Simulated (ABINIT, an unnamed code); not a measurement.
# AlHO2 (Pnnm): Bethe-Salpeter spectra with ABINIT, part 3 of 3

Aim: follow the lowest exciton of AlHO2 (Pnnm) as the mesh is refined.

ABINIT 10.8.3 and the unnamed code; LDA and many-body steps on it, plane waves. Known limits of the many-body steps: not at the basis limit; coarse k mesh; bindings not settled in the k mesh.

So far. Step 12 (Empty states on the mesh, 4×4×6 mesh, 36 bands): On this mesh the gap is 6.118 eV.

### Step 14. First band above the last

Level of this step: Bethe-Salpeter equation on LDA with a scissors shift, plane waves, norm-conserving pseudopotentials (ABINIT).

run.abi

```
acell 3*1.0 Angstrom
rprim 
  4.186247000000 0.000000000000 0.000000000000
  0.000000000000 4.734166000000 0.000000000000
  0.000000000000 0.000000000000 2.862746000000
ntypat 3
znucl 13 1 8
natom 8
typat 1 1 2 2 3 3 3 3
xred 
  0.500000000000 0.500000000000 0.500000000000
  0.000000000000 -0.000000000000 0.000000000000
  0.500000000000 -0.000000000000 0.500000000000
  0.000000000000 0.500000000000 0.000000000000
  0.739083000000 0.145168000000 0.500000000000
  0.260917000000 0.854832000000 0.500000000000
  0.760917000000 0.645168000000 0.000000000000
  0.239083000000 0.354832000000 0.000000000000
pp_dirpath "pseudos"
pseudos "Al.upf, H.upf, O.upf"
ecut 36
ngkpt 2 2 4
nshiftk 1
shiftk 0 0 0
kptopt 1
chksymbreak 0
istwfk *1
occopt 1
irdwfk 1
optdriver 99
bs_calctype 1
mbpt_sciss 2.458 eV
bs_loband 19
nband 18
bs_exchange_term 1
bs_coulomb_term 11
bs_coupling 0
bs_algorithm 1
bs_freq_mesh 0 11 0.1 eV
zcut 0.15 eV
ecuteps 3.6
ecutwfn 18
inclvkb 2
irdscr 1
indata_prefix "in"
outdata_prefix "out"
tmpdata_prefix "tmp"
```

Command:

```bash
OMP_NUM_THREADS=1 mpirun -n 4 abinit run.abi > log
```

Numbers of over 12 decimals in the logs are rounded to 6 here.

Output:

```text
.Version 10.8.3 of ABINIT. v10.8.2 released Aug 2026.

 Symmetries : space group Pn n m (# 58); Bravais oP (primitive ortho.)
================================================================================
 Values of the parameters that define the memory need of the present run
     intxc =       0    ionmov =       0      iscf =       7    lmnmax =       6
     lnmax =       6     mgfft =      36  mpssoang =       3    mqgrid =    3001
     natom =       8  nloc_mem =       1    nspden =       1   nspinor =       1
    nsppol =       1      nsym =       8    n1xccc =    2501    ntypat =       3
    occopt =       1   xclevel =       1
-    mband =          18        mffmem =           1         mkmem =           3
       mpw =        1422          nfft =       27648          nkpt =          12
================================================================================
  Rough estimation (10% accuracy) of disk space for files :
================================================================================

--------------------------------------------------------------------------------
------------- Echo of variables that govern the present computation ------------
--------------------------------------------------------------------------------
 -outvars: echo values of preprocessed input variables --------
            acell      1.8897261259E+00  1.8897261259E+00  1.8897261259E+00 Bohr

     bs_algorithm           1
     bs_freq_mesh      0.00000000E+00  4.04242544E-01  3.67493222E-03 Hartree
        bs_loband          19
      chksymbreak           0
             ecut      1.80000000E+01 Hartree
          ecuteps      3.60000000E+00 Hartree
          ecutwfn      1.80000000E+01 Hartree
-          fftalg         312
           irdscr           1
[...]
Together with  8 symmetry operations and time-reversal symmetry
 yields    16 points in the full Brillouin Zone.

 vcoul_init : cutoff-mode = AUXILIARY_FUNCTION
 q-points for optical limit:   1
     1)      0.000010    0.000020    0.000030
 setmesh: FFT mesh size selected  =    30x   32x   24
          total number of points  =        23040

 ==== Fundamental parameters for the solution of the Bethe-Salpeter equation: ====
 Algorithm: Direct diagonalization.
 Dimension of the v, W matrices,  npweps  = 125
 Cutoff for the wavefunctions,    npwwfn  = 1401
 Number of k-points in the IBZ,   nkibz   = 12
 Highest empty band included,     nband   = 18
 === Spin UP ===
 Number of resonant transitions          0
 Lowest occupied state                   19
 Highest occupied state                  16
 Lowest unoccupied state                 17
 Highest unoccupied state                18
 Minimum frequency [eV]           Emin    =   0.00
 Maximum frequency [eV]           Emax    =  11.00
 Frequency step [eV]              dE      =   0.10
 Lorentzian broadening [eV]       eta     =   0.15
 RPA L0 with KS energies and KS wavefunctions
 Scissors operator energy [eV] =          2.46
 Local fields effects (v term) included
 Excitonic effects (W term) included
 Full W_GG' included
 W is read from an external SCR file
 Resonant-only calculation (Hermitian case)

 Calculating epsilon_Macro(q-->0,w), along the following directions:
 q = (  1.259053  0.000000  0.000000) [r.l.u.]
 q = (  0.000000  1.423844  0.000000) [r.l.u.]
 q = (  0.000000  0.000000  0.860997) [r.l.u.]
 q = (  1.259053  0.000000  0.000000) [r.l.u.]
 q = (  0.000000  1.423844  0.000000) [r.l.u.]
 q = (  0.000000  0.000000  0.860997) [r.l.u.]
 Number of electrons calculated from density =   31.9613; Expected =   32.0000
 average of density, n =  0.083479
 r_s =    1.4194
 omega_plasma =   27.8704 [eV]

. Writing resonant excitonic Hamiltonian on file out_BSR; file size=   0.00 [Gb].

--- !ERROR
message: |
    Wrong number of transitions: my_hsize= 0

--- !ERROR
message: |
    Wrong number of transitions: my_hsize= 0

--- from the log ---
Wrong number of transitions: my_hsize= 0
```

The run stopped with an error.

The program's words: Wrong number of transitions: my_hsize= 0

The fault put into this input: a window without a filled band.

### Step 15. The runs together

| run | mesh | transitions | broadening (eV) | direct gap (eV) | lowest state (eV) | binding (eV) | mesh cell's term (eV) | tallest peak (eV) | height |
| --- | --- | --- | --- | --- | --- | --- | --- | --- | --- |
| excitons | 2×2×4 | 960 | 0.15 | 8.358 | 7.049 | 1.309 | 1.370 | 11.20 | 6.63 |
| triplet (no exchange term) | 2×2×4 | 256 | 0.15 | 8.358 | 7.043 | 1.315 | 1.370 | - | - |
| beyond Tamm-Dancoff | 2×2×4 | 256 | 0.15 | 8.358 | 7.070 | 1.288 | 1.370 | 10.10 | 3.31 |
| model screening | 2×2×4 | 960 | 0.15 | 8.358 | - | - | 1.290 | 11.30 | 6.74 |
| denser, shifted k mesh (4×4×4) | 4×4×4 | 3840 | 0.15 | 8.739 | - | - | 0.813 | 10.70 | 6.18 |
| denser, shifted k mesh (4×4×6) | 4×4×6 | 5760 | 0.15 | 8.577 | - | - | 0.710 | 11.00 | 5.31 |

### Step 16. Summary of results

```
excitons                       : lowest state 7.049 eV (not settled in the k mesh)
triplet (no exchange term)     : lowest state 7.043 eV (not settled in the k mesh)
beyond Tamm-Dancoff            : lowest state 7.070 eV (not settled in the k mesh)
model screening                : tallest peak 11.3 eV
denser, shifted k mesh (4×4×4) : tallest peak 10.7 eV
denser, shifted k mesh (4×4×6) : tallest peak 11.0 eV
```

On the 2×2×4 mesh the lowest exciton lies at 7.049 eV, 1.309 eV below the direct gap; one cell of the mesh carries a screened Coulomb term of 1.37 eV by a cubic estimate, rough for this lattice, so this binding is not shown settled. Triplet (no exchange term), against «excitons (2×2×4)»: the lowest state stays within 0.01 eV (keys changed: bs_loband, nband, bs_exchange_term and bs_freq_mesh). Triplets are dark. Beyond Tamm-Dancoff, against «excitons (2×2×4)»: the lowest state moves by +0.021 eV (keys changed: bs_loband, nband, bs_coupling and bs_freq_mesh). Model screening, against «excitons (2×2×4)»: the tallest peak goes from 11.20 eV to 11.30 eV (keys changed: bs_coulomb_term, bs_algorithm, irdscr, mdf_epsinf, irdden, bs_haydock_niter and bs_haydock_tol). Denser, shifted k mesh (4×4×4), against «model screening (2×2×4)»: the tallest peak goes from 11.30 eV to 10.70 eV (keys changed: ngkpt, shiftk, kptopt, bs_freq_mesh and ecuteps). Denser, shifted k mesh (4×4×6), against «denser, shifted k mesh (4×4×4)»: the tallest peak goes from 10.70 eV to 11.00 eV (keys changed: ngkpt). For «beyond Tamm-Dancoff» the program prints the energy to 0.01 eV alone, so further digits and smaller shifts mean nothing. A rigid shift treats all transitions alike. In the G0W0 table the openings from the upper filled bands to the empty bands at the same k run from +2.46 to +2.76 eV (median +2.61), where the shift is +2.46 eV, so peaks stand off by such differences. Lines within a few meV of each other can be one level split by numerical noise, or distinct levels. Screening is static and electronic alone, and only transitions inside the band window count. The 2×2×4 mesh is coarse for this cell, which bears on the long-range parts of exchange and screening.

[Paths, hosts, dates, memory and timing lines, banners, echoed tables and standing remarks are left out of the program output.]

[Logs are printed without paths, hosts, clocks, repeated set-up lines and the standing remarks that a program may print on its own settings, such as how far it seeks lower states.]

[Runs of the session that timed out or met a known fault of the program may be left out.]

[Hosts, paths, dates, database ids (printed as entryN), source tags and the programs' standing remarks are cut or masked in the printed files.]

[G0W0 gaps are taken among the corrected bands and points alone; a level outside them can change the order at an edge.]

[Where the unnamed code stands beside ABINIT at settings called matched, ABINIT's density can come from a denser mesh and the files from another edition; pairs whose starting gaps differed by over 0.03 eV were left out, so agreement reads better than it is.]
